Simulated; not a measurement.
Records of electronic-structure calculations.

```
Collinear magnetic orders of YV6Sn6
1.0
     5.47883    0.00000    0.00000
    -2.73942    4.74481    0.00000
     0.00000    0.00000    9.22869
Y V Sn
1 6 6
Direct
  0.00000 0.00000 0.00000
  0.50000 0.00000 0.75139
  0.00000 0.50000 0.75139
  0.50000 0.50000 0.75139
  0.50000 0.00000 0.24861
  0.00000 0.50000 0.24861
  0.50000 0.50000 0.24861
  0.00000 0.00000 0.67029
  0.00000 0.00000 0.32971
  0.33333 0.66667 0.50000
  0.66667 0.33333 0.50000
  0.33333 0.66667 0.00000
  0.66667 0.33333 0.00000
# method: PBE; plane-wave spin-polarised DFT, collinear, default PAW files, self-consistent single point (and 1 further level or step)
# program: unnamed code
# settings of one run: cutoff 420 eV, 10×10×6 k-mesh, Fermi-Dirac occupations, smearing width 0.15 eV, search for lower states off, start orbitals atoms
# cost: 2 runs, 8.3 min in all on 4 threads of Arm Neoverse V2, shared host (the runs of this entry)
# notes: The program’s warnings: seeded moment not kept. Functional: PBE. The cell is a computed entry of a database, at its computed volume; whether it is the phase that this substance takes at low temperature was not checked, so the results belong to this structure alone. The program’s own search for lower states was off in the run that this rests on.
# lowest state found: non-magnetic
# starts that kept a moment: 0 of 2
```

[Logs and program files are shortened in this print: banners, set-up blocks, solver, clock and traceback lines can be left out without a mark of their own.]

[Logs are printed without paths, hosts, clocks, repeated set-up lines and the standing remarks that a program may print on its own settings, such as how far it seeks lower states.]

[Hosts, paths, dates, database ids (printed as entryN), source tags and the programs' standing remarks are cut or masked in the printed files.]

[Where a cell is said to come from a database of computed structures, the database is the Materials Project.]
